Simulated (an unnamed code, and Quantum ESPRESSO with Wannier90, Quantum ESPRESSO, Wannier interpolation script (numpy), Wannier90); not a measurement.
**Do two codes agree on the Hall response of CaTl?**

The same cell of CaTl goes through two programs. Which numbers are robust?

Program: unnamed code, and Quantum ESPRESSO with Wannier90. Level of theory: PBE, plane waves, spinors with spin–orbit coupling; Wannier interpolation. Results are calculated unless marked as measured.

**1. Set-up**

The structure is cubic, space group Pm-3m (No. 221). The conventional cell has a = 3.847 Å, b = 3.847 Å, c = 3.847 Å, α = 90.00°, β = 90.00°, γ = 90.00°. Nearest to Ca lie 8 Tl at 3.33 Å. Tl has 8 Ca at 3.33 Å nearest. Farther neighbours are not listed.

The cell is taken from the Crystallography Open Database. 

**2. SCF on spinors, the unnamed code**

Without spin–orbit coupling the spin Hall conductivity of a non-magnetic crystal vanishes, so the run uses two-component states. It also sets the energy scale for the windows of the Wannier step. A path through the zone is solved too, as a test for the model.

input.yaml reads:

```yaml
crystal:
  lattice:
    - [3.847, 0.0, 0.0]
    - [0.0, 3.847, 0.0]
    - [0.0, 0.0, 3.847]
  atoms:
    - { symbol: Ca, position: [0.0, 0.0, 0.0] }
    - { symbol: Tl, position: [0.5, 0.5, 0.5] }
kpoints:
  mp_grid: { grid: [6, 6, 6] }
  band_path:
    path:
      - [0.0, 0.0, 0.0]
      - [0.0, 0.5, 0.0]
      - [0.5, 0.5, 0.0]
      - [0.0, 0.0, 0.0]
      - [0.5, 0.5, 0.5]
      - [0.0, 0.5, 0.0]
    npoints: 15
scf:
  occupations: { method: fermi_dirac, width: 0.05 }
  n_extra_bands: 23
  max_iter: 120
hamiltonian:
  xc: pbe
  pseudopotentials: { kind: nc_fr }
magnetization:
  noncollinear: true
  spin_orbit: true
basis:
  ecutwfc: 740.0
output:
  write_bands: true
  eigenvalues: true
checkpoint:
  write: ck
```

Launch:

```sh
> dft run input.yaml --threads 2 --pin off --max-ram 6144MiB --backend cpu --events-out ev --progress --plain --runs-dir out
```

Numbers of over 12 decimals in the logs are rounded to 6 here.

The log of the run:

```text
Warning: basis.ecutwfc = 740 eV is below the records' recommended 925.187132 eV, and the density's cutoff is lower with it unless basis.ecutrho_ratio is high enough to keep the records' density cutoff: compare with a run at a higher cutoff
scf.n_extra_bands = 23 over 23 filled bands (N_el = 23.0): the run solves 46 bands
Engine: dft, aarch64-unknown-linux-gnu
Pseudopotentials: kind: nc_fr
[...]
k-point 0: bands = [... 19 lower, 1.2335, 10.8727, 10.8727, 10.8727, 10.8727, 11.5612, 11.5612, 13.0621, ... 19 higher]
  k-point 1: bands = [... 19 lower, 1.5191, 9.5512, 9.5512, 10.9259, 10.9259, 11.6035, 11.6035, 12.2964, ... 19 higher]
  k-point 2: bands = [... 19 lower, 2.2972, 7.3413, 7.3413, 11.0415, 11.0415, 11.1828, 11.1828, 11.6634, ... 19 higher]
  k-point 19: bands = [... 19 lower, 5.3977, 7.5962, 7.5962, 8.4548, 8.4548, 8.4548, 8.4548, 13.4286, ... 19 higher]
[key lines of the parts left out:]
SCF converged after 8 iterations
Magnetization: |M| = 0.0000 μB,  M = (+0.0000, +0.0000, +0.0000) μB
Free energy (F): -2705.060514 eV
Fermi energy:    9.586164 eV
```

Wall time 30 s (2 threads of Arm Neoverse V2, shared host); peak memory 0.63 GiB.

This step gave:

```
Fermi energy : 9.586 eV
```

The run, held to time reversal, converged; its Fermi energy lies at 9.59 eV on this program's zero.

The cutoff lies under the one recommended for these potentials, to save time; total energies need not be converged at it.

**3. Overlaps and projections**

Hall sums need up to millions of k-points, far too many to solve directly. Wannier functions carry the Hamiltonian from a coarse mesh to any point. States in the frozen window are kept exactly on the mesh, and the wide outer window gives the s and p orbitals states to project on.

Trial orbitals: Ca 4s, Ca 4p, Ca 3d, Tl 6s and Tl 6p (26 spinor functions). The windows are counted from the Fermi energy of the run before: outer to 26.7 eV above it, frozen to 3.0 eV.

input.yaml, the sections that differ from step 2:

```yaml
kpoints:
  mp_grid: { grid: [6, 6, 6] }
checkpoint:
  read: ck
  post_process_only: true
output:
  wannier:
    kmesh: [4, 4, 4]
    projections:
      - { species: Ca, l: s, shell: 4 }
      - { species: Ca, l: p, shell: 4 }
      - { species: Ca, l: d, shell: 3 }
      - { species: Tl, l: s, shell: 6 }
      - { species: Tl, l: p, shell: 6 }
    seedname: w
    disentanglement: { window: [1.08, 36.27], frozen_window: [1.08, 12.59] }
# crystal, scf, hamiltonian, magnetization, basis: as in step 2
```

The log of the run:

```text
[...]
Ca: the file doesn't list 3d, so it is added from the neutral free atom
Ca: the file doesn't list 4p, so it is added from the neutral free atom
[...]
Crystal: 2 atoms, lattice volume = 56.933 Å³
Basis set: ecut = 740 eV, 2553 PW (Γ)
Bands: 46, of which v1, the nominal top of the filled ones, is band 23 counted from 1 (22 counted from 0)
Symmetry: 48 space group operations + 48 with time reversal
[...]
--- Band table (eV; the first three rows and the last of 20) ---
  k-point 0: bands = [... 19 lower, 1.2335, 10.8727, 10.8727, 10.8727, 10.8727, 11.5612, 11.5612, 13.0621, ... 19 higher]
  k-point 1: bands = [... 19 lower, 1.5191, 9.5512, 9.5512, 10.9259, 10.9259, 11.6035, 11.6035, 12.2964, ... 19 higher]
  k-point 2: bands = [... 19 lower, 2.2972, 7.3413, 7.3413, 11.0415, 11.0415, 11.1828, 11.1828, 11.6634, ... 19 higher]
  k-point 19: bands = [... 19 lower, 5.3977, 7.5962, 7.5962, 8.4548, 8.4548, 8.4548, 8.4548, 13.4286, ... 19 higher]
[key lines of the parts left out:]
Magnetization: |M| = 0.0000 μB,  M = (+0.0000, +0.0000, +0.0000) μB
Free energy (F): -2705.060514 eV
Fermi energy:    9.586164 eV
```

Wall time 55 s (2 threads); peak memory 0.87 GiB.

The run warns that some states missed the solver's threshold; the test on the path below shows whether that reached the model.

The run wrote the overlaps, projections and energies for the next step.

**4. Sums over the zone**

The spin Berry curvature peaks sharply where spin–orbit coupling splits states near the Fermi energy, so the sum is repeated on finer meshes, and a temperature smooths the occupation step.

A script picks the subspace from the projections, lowers the spread by a short descent, and takes spin and orbital operators from the orthonormalised projections. Pairs of states closer than 0.02 eV are damped in the spin and orbital sums (the key broadening serves the optics alone). Meshes are rounded to multiples of the Wannier mesh, and the results are averaged over the point group, which imposes its zeros and equalities. The tops of the windows are set anew from the energies on the Wannier mesh. The key l_leaves_out drops the listed p shells from the orbital operator. 

berry.in reads:

```
seed = w
model = projections
fermi_energy = 9.58616
temperature = 300
threads = 2
electrons = 5
meshes = 24 24 24  56 56 56  80 80 80
reduce_mesh = true
outer_window = 1.08 34.50
frozen_window = 1.08 12.59
subspace_iterations = 15
spread_steps = 150
start = atomic
l_leaves_out = 2  # p shells of the metals
broadening = 0.1
bands_file = bands.tsv
path = 0 0 0  0 0.5 0  0.5 0.5 0  0 0 0  0.5 0.5 0.5  0 0.5 0
check_window = 1.5
```

Launch:

```sh
> python berry.py berry.in
```

The log of the run:

```text
Wannier interpolation of Berry-phase quantities

 bands 80, functions 26, k-points 64 (4 4 4), neighbours 6
 states in the outer window: 50 to 58; frozen: 8 to 12
 subspace: Omega_I = 33.5185 A^2 after 15 iterations; least singular value of the projections 1.31e-01; spread descent 41 steps; share on the trial orbitals 0.9872
 total spread 55.0701 A^2
   n      centre (A)                     spread (A^2)
   1    0.0000    0.0000    0.0000     2.3844
   2    0.0000    0.0000    0.0000     2.3844
   3    0.0000    0.0000    0.0000     3.0302
   4    0.0000    0.0000    0.0000     3.0302
   5    0.0000    0.0000    0.0000     3.0299
   6    0.0000    0.0000    0.0000     3.0299
[...]
sums are averaged over 96 operations of the point group (48 with time reversal)
 Fermi level of the model for 5 electrons at 300 K: 9.5315 eV (-55 meV from the typed one)

 bands on the path within 1.5 eV of the Fermi level: miss against the run's own, r.m.s. 20.1 meV, largest 57 meV (526 levels)
 model ready after 6 s

 anomalous Hall conductivity at the Fermi level (S/cm)
   mesh            T = 0: yz          zx          xy    |  T: yz          zx          xy       seconds   points summed
   24   24   24          0.0         0.0         0.0  |         0.0         0.0         0.0       7.7     13824
   56   56   56          0.0         0.0         0.0  |         0.0         0.0         0.0       4.5      7680
   80   80   80          0.0         0.0         0.0  |         0.0         0.0         0.0      10.2     18304
 mesh 24 24 24: spin Hall z:xy x:yz y:zx      31.9      31.9      31.9; orbital     611.7     611.7     611.7; Nernst   0.000   0.000   0.000
 mesh 56 56 56: spin Hall z:xy x:yz y:zx      30.2      30.2      30.2; orbital     610.1     610.1     610.1; Nernst   0.000   0.000   0.000
 mesh 80 80 80: spin Hall z:xy x:yz y:zx      29.5      29.5      29.5; orbital     609.6     609.6     609.6; Nernst   0.000   0.000   0.000
 largest part removed by the averaging on the shifted mesh 24 24 24 (noise of model and mesh): ahc 0, shc 2, ohc 11

 at the Fermi level, T = 300 K: states below 4.998, density of states 0.941 /eV a cell
[...]
plasma energies xx yy zz (eV):    5.786    5.786    5.786
[...]
spin Hall conductivity ((hbar/e) S/cm); rows current, columns field
   x         0.0        0.0        0.0
             0.0        0.0       29.5
             0.0      -29.5        0.0
   y         0.0        0.0      -29.5
             0.0        0.0        0.0
            29.5        0.0        0.0
   z         0.0       29.5        0.0
           -29.5        0.0        0.0
             0.0        0.0        0.0
 orbital (atom-centred) Hall conductivity ((hbar/e) S/cm); rows current, columns field
   x         0.0        0.0        0.0
             0.0        0.0      609.6
             0.0     -609.6        0.0
   y         0.0        0.0     -609.6
             0.0        0.0        0.0
           609.6        0.0        0.0
   z         0.0      609.6        0.0
          -609.6        0.0        0.0
             0.0        0.0        0.0
[...]
done after 28 s
```

Elapsed: 29 s, on 2 threads; peak memory 0.24 GiB; 53 s of CPU time.

Counting electrons on the dense mesh moves the Fermi energy by -55 meV from the typed one; the mesh and smearing of the self-consistent run and the miss of the model all enter. All sums of the script use the moved value.

The model follows the run's bands within 1.5 eV of the Fermi energy to 20 meV r.m.s. and 57 meV at worst, inside the 50 and 400 meV that were set as limits.

On the meshes from coarse to fine the spin Hall component z:xy at 300 K reads 32, 30 and 30 (hbar/e) S/cm. The value is small, and the last step changes it by about 0.7.

T = 300 K, mesh [80, 80, 80]. Spin Hall conductivity, z:xy = x:yz = y:zx against shift of the Fermi energy, zero at the neutral filling:

shift of the Fermi energy (eV), spin Hall conductivity, z:xy = x:yz = y:zx ((hbar/e) S/cm) and a bar from the least value:
```
    -1.50        -28 
    -1.40        -22 ##
    -1.35        -18 ##
    -1.25         -9 ####
    -1.20         -4 #####
    -1.10         -5 #####
    -1.00        -28 
    -0.95        -19 ##
    -0.85          9 #########
    -0.75         33 ##############
    -0.70         42 ################
    -0.60         57 ###################
    -0.55         61 ####################
    -0.45         67 ######################
    -0.35         66 ######################
    -0.30         64 #####################
    -0.20         57 ###################
    -0.10         45 #################
    -0.05         37 ###############
     0.00         30 #############
     0.05         22 ###########
     0.10         17 ##########
     0.20         37 ###############
     0.30         68 ######################
     0.35         77 ########################
     0.45         88 ##########################
     0.55         84 ##########################
     0.60         80 #########################
     0.70         64 #####################
     0.75         53 ###################
     0.85         32 ##############
     0.95         12 #########
     1.00          2 #######
     1.10        -13 ###
     1.20        -18 ##
     1.25        -10 ####
     1.35         44 #################
     1.40         68 ######################
     1.50        103 ##############################
```

**5. SCF on spinors, Quantum ESPRESSO**

The second program starts from the same cell.

scf.in reads:

```
&control
  calculation = 'scf', prefix = 'w', outdir = './tmp', pseudo_dir = './pseudo'
/
&system
  ibrav = 0, nat = 2, ntyp = 2
  ecutwfc = 58
  occupations = 'smearing', smearing = 'fd', degauss = 0.003675
  nbnd = 47
  noncolin = .true., lspinorb = .true.
/
&electrons
  conv_thr = 1e-09, mixing_beta = 0.4, mixing_mode = 'plain', electron_maxstep = 100
/
CELL_PARAMETERS angstrom
 3.84700000 0.00000000 0.00000000
 0.00000000 3.84700000 0.00000000
 0.00000000 0.00000000 3.84700000
ATOMIC_SPECIES
 Ca 1.0 Ca.upf
 Tl 1.0 Tl.upf
ATOMIC_POSITIONS crystal
 Ca 0.00000000 0.00000000 0.00000000
 Tl 0.50000000 0.50000000 0.50000000
K_POINTS automatic
 6 6 6 0 0 0
```

Launch:

```sh
> OMP_NUM_THREADS=1 mpirun -n 2 pw.x -nk 2 -in scf.in > scf.out
```

The log of the run:

```text
[excerpt: banner, timings and solver notes left out]
Program PWSCF v.7.5 starts
     bravais-lattice index     =            0
     lattice parameter (alat)  =       7.2698  a.u.
     unit-cell volume          =     384.2051 (a.u.)^3
     number of atoms/cell      =            2
     number of atomic types    =            2
     number of electrons       =        23.00
     number of Kohn-Sham states=           47
[...]
Called by electrons:
     Called by c_bands:
     Called by *egterg:
     Called by h_psi:
     General routines
     Parallel routines
=------------------------------------------------------------------------------=
   JOB DONE.
=------------------------------------------------------------------------------=
=------------------------------------------------------------------------------=
   JOB DONE.
=------------------------------------------------------------------------------=
[key lines of the parts left out:]
!    total energy              =    -198.81872174 Ry
the Fermi energy is     9.5861 ev
convergence has been achieved in   9 iterations
```

Hardware: 2 MPI ranks.

This step gave:

* Fermi energy: 9.586 eV

The run, held to time reversal, converged; its Fermi energy lies at 9.59 eV on this program's zero.

**6. Non-self-consistent run**

This interface needs every point of a uniform mesh, without symmetry, and many empty states for the outer window.

nscf.in reads:

```
&control
  calculation = 'nscf', prefix = 'w', outdir = './tmp', pseudo_dir = './pseudo', verbosity = 'low'
/
&system
  ibrav = 0, nat = 2, ntyp = 2
  ecutwfc = 58
  occupations = 'smearing', smearing = 'fd', degauss = 0.003675
  nbnd = 72
  noncolin = .true., lspinorb = .true.
  nosym = .true., noinv = .true.
/
&electrons
  conv_thr = 1e-09, mixing_beta = 0.4, mixing_mode = 'plain', electron_maxstep = 100, diago_full_acc = .true.
/
CELL_PARAMETERS angstrom
 3.84700000 0.00000000 0.00000000
 0.00000000 3.84700000 0.00000000
 0.00000000 0.00000000 3.84700000
ATOMIC_SPECIES
 Ca 1.0 Ca.upf
 Tl 1.0 Tl.upf
ATOMIC_POSITIONS crystal
 Ca 0.00000000 0.00000000 0.00000000
 Tl 0.50000000 0.50000000 0.50000000
K_POINTS crystal
64
 0.0000000000 0.0000000000 0.0000000000 0.01562500
 0.0000000000 0.0000000000 0.2500000000 0.01562500
 0.0000000000 0.0000000000 0.5000000000 0.01562500
 ... (the rest of the uniform mesh)
```

Launch:

```sh
> OMP_NUM_THREADS=1 mpirun -n 2 pw.x -nk 2 -in nscf.in > nscf.out
```

The log of the run:

```text
[excerpt: banner, timings and solver notes left out]
[banner, memory and clock lines left out]
     bravais-lattice index     =            0
     lattice parameter (alat)  =       7.2698  a.u.
     unit-cell volume          =     384.2051 (a.u.)^3
     number of atoms/cell      =            2
     number of atomic types    =            2
     number of electrons       =        23.00
     number of Kohn-Sham states=           72
     kinetic-energy cutoff     =      58.0000  Ry
     charge density cutoff     =     232.0000  Ry
[...]
14.7531  14.7531  14.9818  14.9818  17.1008  17.1008  18.5720  18.5720
    18.7320  18.7320  21.1755  21.1755  21.8768  21.8768  22.0553  22.0553
    24.0227  24.0227  25.0576  25.0576  26.6888  26.6888  27.1223  27.1223
    27.8025  27.8025  27.8114  27.8114  28.5699  28.5699  31.0957  31.0957
    32.8673  32.8673  32.9520  32.9520  35.0346  35.0346  35.2888  35.2888
     the Fermi energy is     9.5086 ev
     (compare with:     9.5861 eV, computed in scf)
     XML data file, pseudopotentials, collected wavefunctions
```

**7. The interface to Wannier90**

Overlaps between neighbouring points give spreads and the position operator; the spin matrices serve the spin current.

pw2wan.in reads:

```
&inputpp
  outdir = './tmp', prefix = 'w', seedname = 'w'
  write_mmn = .true., write_amn = .true., write_spn = .true., spn_formatted = .true.
/
```

Launch:

```sh
> OMP_NUM_THREADS=1 mpirun -n 2 pw2wannier90.x -in pw2wan.in > pw2wannier90.out
```

The log of the run:

```text
[excerpt: banner, timings and solver notes left out]
[banner, memory and clock lines left out]
     Reading nscf_save data
     ./tmp/w.save/
     IMPORTANT: XC functional enforced from input :
     Exchange-correlation= PBE
                           (   1   4   3   4   0   0   0)
     Any further DFT definition will be discarded
     Please, verify this is what you really want
     Reading collected, re-writing distributed wavefunctions
      Spin CASE ( non-collinear )
  Wannier mode is: standalone
  -----------------
  *** Reading nnkp
  -----------------
[...]
0.000000    0.000000    0.000000  1  1  1    1.000000
[... cut ...]
  *** Compute  A projections
  Number of local k points =       64
  AMN calculated
  ---------------
  *** Compute  M
  ---------------
  Number of local k points =       64
  MMN calculated
  ------------------
  *** Compute  Spin
  ------------------
  Number of local k points =       64
  SPIN calculated
  *** Orbital terms are not computed
  *** SHC terms are not computed
  ----------------
  *** Write bands
  ----------------
  *** Plot info is not printed
  *** Parity info is not printed
  ------------
  *** Stop pp
  ------------
     Internal routines:
     Internal routines:
```

Hardware: 2 MPI ranks.

**8. Wannier90**

The subspace is chosen for smoothness across the zone with the frozen states kept; with no localisation steps the functions are the projections of the trial orbitals on that subspace.

w.win reads:

```
num_wann = 26
num_bands = 54
exclude_bands = 1-18
dis_win_max = 32.87
dis_froz_max = 12.59
dis_num_iter = 100
dis_conv_tol = 1e-7
dis_mix_ratio = 0.8
num_iter = 0
conv_tol = 1e-6
conv_window = 4
num_print_cycles = 50
guiding_centres = true
spinors = true
spn_formatted = true
write_u_matrices = true
begin projections
f=0.000000,0.000000,0.000000:s;p;d
f=0.500000,0.500000,0.500000:s;p
end projections
begin unit_cell_cart
ang
 3.84700000 0.00000000 0.00000000
 0.00000000 3.84700000 0.00000000
 0.00000000 0.00000000 3.84700000
end unit_cell_cart
begin atoms_frac
Ca 0.00000000 0.00000000 0.00000000
Tl 0.50000000 0.50000000 0.50000000
end atoms_frac
mp_grid = 4 4 4
begin kpoints
 0.0000000000 0.0000000000 0.0000000000
 0.0000000000 0.0000000000 0.2500000000
 0.0000000000 0.0000000000 0.5000000000
 ... (the rest of the uniform mesh)
end kpoints
```

Launch:

```sh
> OMP_NUM_THREADS=1 mpirun -n 2 wannier90.x w > wannier90.out
```

The log of the run:

```text
[excerpt: banners, tables of k-points and intermediate centres left out]
                                    SYSTEM
                                    ------
                              Lattice Vectors (Ang)
                    a_1     3.847000   0.000000   0.000000
                    a_2     0.000000   3.847000   0.000000
                    a_3     0.000000   0.000000   3.847000
                   Unit Cell Volume:      56.93333  (Ang^3)
                        Reciprocal-Space Vectors (Ang^-1)
                    b_1     1.633269   0.000000   0.000000
[...]
 All done: wannier90 exiting
```

Hardware: 2 MPI ranks.

This step gave:

```
gauge-invariant spread : 34.80 Å²
diagonal spread        : 5.20e-4 Å²
off-diagonal spread    : 22.60 Å²
total spread           : 57.40 Å²
```

Interpolated by postw90 (geninterp) along a path through the zone, the model misses the run's bands near the Fermi energy by 22 meV r.m.s. (66 meV at most).

[end of part 1 of 2]

[Logs and program files are shortened in this print: banners, set-up blocks, solver, clock and traceback lines can be left out without a mark of their own.]

[Logs are printed without paths, hosts, clocks, repeated set-up lines and the standing remarks that a program may print on its own settings, such as how far it seeks lower states.]

[Hosts, paths, dates, database ids (printed as entryN), source tags and the programs' standing remarks are cut or masked in the printed files.]

[Where a cell is said to come from a database of computed structures, the database is the Materials Project.]

[Lattice constants of own cells that a recipe calls measured were typed without a cited source.]
